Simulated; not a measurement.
# KNbO3 (P4mm): converging the G0W0 gap, part 2 of 2

How do accuracy and time trade against each other in G0W0 on KNbO3 (P4mm)?

G0W0 on LDA, plane waves, PAW. Known limits of the many-body steps: not at the basis limit; no spin-orbit coupling; coarse k mesh.

So far. Step 4 (513 empty bands, screening to 230 eV): Against the run with 4×4×4 mesh, 238 empty bands, screening to 138 eV, the gap moves by +0.08 eV.

## 5. Changing the frequency model: 4×4×4 mesh, 513 empty bands, screening to 230 eV, plasmon pole

A plasmon pole stands in for the full frequency dependence of the screening; this run shows what that costs in accuracy.

File input.yaml:

```yaml
crystal:
  lattice:
    - [3.996, 0.0, 0.0]
    - [0.0, 3.996, 0.0]
    - [0.0, 0.0, 4.063]
  atoms:
    - { symbol: K, position: [0.0, 0.0, 0.018] }
    - { symbol: Nb, position: [0.5, 0.5, 0.5] }
    - { symbol: O, position: [0.5, 0.5, 0.044] }
    - { symbol: O, position: [0.5, 0.0, 0.54] }
    - { symbol: O, position: [0.0, 0.5, 0.54] }
kpoints:
  mp_grid: { grid: [4, 4, 4] }
hamiltonian:
  xc: lda
scf:
  occupations: { method: fixed }
gw:
  n_empty_bands: 513
  ecut_chi: 230.0
  qp_bands: [v2, c2]
  qp_kpoints: band_edges
  screening: { model: godby_needs }
```

Command:

```bash
$ dft run input.yaml --threads 2 --pin off --max-ram 92160MiB --backend cuda --events-out ev --progress --plain --runs-dir out --devices 1 --max-vram 13GiB  # rebuilt from the run's record
```

Numbers of over 12 decimals in the logs are rounded to 6 here.

What it wrote:

```text
GPUs: using 1 of 1 available (devices: 1).
[...]
GPU FFT provider: cuFFT
GPU libraries: cuBLAS 13.8.2, cuFFT 12.4.0, cuSOLVER 12.3.4
Crystal: 5 atoms, lattice volume = 64.878 Å³
Basis set: ecut = 420 eV, 1277 PW (Γ)
Bands: 25, of which v1, the nominal top of the filled ones, is band 20 counted from 1 (19 counted from 0)
Symmetry: 8 space group operations
[...]
k-points: 18 of 64 (time reversal used)
[...]
1    22     11.1491   -14.2440    -4.8411   -20.2109  0.7908    12.2806    12.2749  root
[...]
17    19      7.7376   -25.8655     4.4889   -21.0023  0.7560     7.3624     7.3632  root
    17    20      7.9434   -25.9252     4.5269   -21.0734  0.7535     7.6178     7.6185  root
    17    21     13.1706   -14.8364    -6.0180   -22.1718  0.7749    14.4974    14.4880  root
    17    22     13.1706   -14.8364    -6.0180   -22.1718  0.7749    14.4974    14.4880  root
[key lines of the parts left out:]
SCF converged after 8 iterations
Free energy (F): -7610.228302 eV
Fermi energy:    7.943369 eV
```

It took 20 s on 1 × NVIDIA H100 80GB HBM3 (shared by 6 runs) with 2 threads of AMD EPYC 7R13 (Zen 3), shared host; peak memory 2.6 GiB; 32 s of CPU time.

Numbers from this step:

| Quantity | Value |
| --- | --- |
| bands summed | 533 |
| plasmon-pole fit frequency | 29.16 eV |
| RPA ε∞ on this mesh (eigenvalues) | 5.024, 6.198, 6.198 |
| plane waves in the screening matrix | 487 |
| G0W0 gap on the mesh | 2.823 eV |
| k of the valence top | -0.5, -0.5, -0.5 |
| k of the conduction bottom | 0, 0, 0 |
| starting gap on the mesh | 1.502 eV |
| least direct G0W0 gap on the computed points | 3.741 eV |

Against the run with 4×4×4 mesh, 513 empty bands, screening to 230 eV, the gap moves by −0.07 eV.

## 6. Changing the files and raising the bands: 4×4×4 mesh, 761 empty bands, screening to 299 eV, hard PAW files

Other atomic data (hard PAW) test the pseudisation: the cutoff goes from 420 to 930 eV, with the same valence electrons. Bands and screening cutoff change too, so the step is no clean test of the files.

input.yaml, the sections that differ from step 5:

```yaml
hamiltonian:
  xc: lda
  pseudopotentials: { kind: paw, source: dft }
gw:
  n_empty_bands: 761
  ecut_chi: 299.0
  qp_bands: [v2, c2]
  qp_kpoints: band_edges
  screening: { model: contour_deformation }
# crystal, kpoints, scf: as in step 5
```

What it wrote:

```text
GPUs: using 1 of 1 available (devices: 1).
[...]
GPU FFT provider: cuFFT
GPU libraries: cuBLAS 13.8.2, cuFFT 12.4.0, cuSOLVER 12.3.4
Crystal: 5 atoms, lattice volume = 64.878 Å³
Basis set: ecut = 930 eV, 4173 PW (Γ)
Bands: 25, of which v1, the nominal top of the filled ones, is band 20 counted from 1 (19 counted from 0)
Symmetry: 8 space group operations
[...]
k-points: 18 of 64 (time reversal used)
[...]
1    22     11.1627   -14.2360    -5.1509   -20.2017  0.7477    11.9908    11.9775  root
[...]
17    19      7.7533   -25.8670     4.1798   -21.0039  0.7090     7.0593     7.0700  root
    17    20      7.9590   -25.9271     4.2069   -21.0759  0.7058     7.3052     7.3148  root
    17    21     13.1916   -14.8244    -6.5003   -22.1593  0.6993    14.0520    14.0262  root
    17    22     13.1916   -14.8244    -6.5003   -22.1593  0.6993    14.0520    14.0262  root
[key lines of the parts left out:]
SCF converged after 9 iterations
Free energy (F): -7617.826356 eV
Fermi energy:    7.958972 eV
```

Elapsed: 43 s, on 1 × NVIDIA H100 80GB HBM3 (shared by 6 runs) with 2 threads; peak memory 4 GiB; 72 s of CPU time.

Numbers from this step:

```yaml
bands_summed: 781
rpa_eps_infinity_on_this_mesh_eigenvalues: 5.024, 6.203, 6.203
plane_waves_in_the_screening_matrix: 747
g0w0_gap_on_the_mesh: 2.943 eV
k_of_the_valence_top: -0.5, -0.5, -0.5
k_of_the_conduction_bottom: 0, 0, 0
starting_gap_on_the_mesh: 1.496 eV
least_direct_g0w0_gap_on_the_computed_points: 3.828 eV
```

Against the run with 4×4×4 mesh, 513 empty bands, screening to 230 eV, the gap moves by +0.05 eV.

## 7. Convergence and cost

Times are wall times on 1 × NVIDIA H100 80GB HBM3 (shared by 6 runs) with 2 threads of AMD EPYC 7R13 (Zen 3), shared host, good to a factor of about two.

```tsv
mesh	files	frequency	bands summed	cutoff (eV)	start (eV)	G0W0 (eV)	time	host memory (GiB)
4×4×4	default PAW	contour deformation	104	69	1.502	2.817	7 s	1.1
4×4×4	default PAW	contour deformation	258	138	1.502	2.814	11 s	1.3
4×4×4	default PAW	contour deformation	533	230	1.502	2.896	25 s	2.1
4×4×4	default PAW	plasmon pole	533	230	1.502	2.823	20 s	2.6
4×4×4	hard PAW	contour deformation	781	299	1.496	2.943	43 s	4.0
```

How the two edges are built up, in eV (the quasiparticle level is the starting level plus Σx plus Σc less Vxc):

```tsv
run	edge	start	Σx	Σc	Vxc	Z	QP
104 bands	valence top	7.94	-25.93	4.91	-21.07	0.72	8.00
104 bands	conduction bottom	9.45	-12.48	-4.64	-18.50	0.78	10.82
258 bands	valence top	7.94	-25.93	4.59	-21.07	0.71	7.69
258 bands	conduction bottom	9.45	-12.48	-4.96	-18.50	0.78	10.50
533 bands	valence top	7.94	-25.93	4.37	-21.07	0.71	7.47
533 bands	conduction bottom	9.45	-12.48	-5.10	-18.50	0.77	10.36
```

## 8. Outcome

- 104 bands, 69 eV: 2.817 eV
- 258 bands, 138 eV: 2.814 eV
- 533 bands, 230 eV: 2.896 eV
- mesh and start: 4×4×4, LDA

From 104 to 533 bands the gap moves by +0.08 eV while the time grows 3.5-fold. Σc changes by −0.54 eV at the valence top and −0.46 eV at the conduction bottom, so the levels themselves move more than the gap between them. The gap turns back along the series, so no limit is drawn from it. The plasmon-pole model gives −0.07 eV against contour deformation, 5 % of the correction. With hard PAW files and 781 bands the gap is 2.94 eV. The 4×4×4 mesh is coarse for this cell (its supercell is 16 Å along the shortest edge). The RPA ε∞ on it, from the LDA start, is 5.02 and 6.20; such meshes misread the long-range screening, most where the gap is narrow. The many-body steps are scalar-relativistic: spin-orbit coupling is not in them.

[Paths, hosts, dates, memory and timing lines, banners, echoed tables and standing remarks are left out of the program output.]

[Logs are printed without paths, hosts, clocks, repeated set-up lines and the standing remarks that a program may print on its own settings, such as how far it seeks lower states.]

[Runs of the session that timed out or met a known fault of the program may be left out.]

[Cells called generated may have been cut or substituted from an entry of the Crystallography Open Database or the Materials Project.]

[Hosts, paths, dates, database ids (printed as entryN), source tags and the programs' standing remarks are cut or masked in the printed files.]
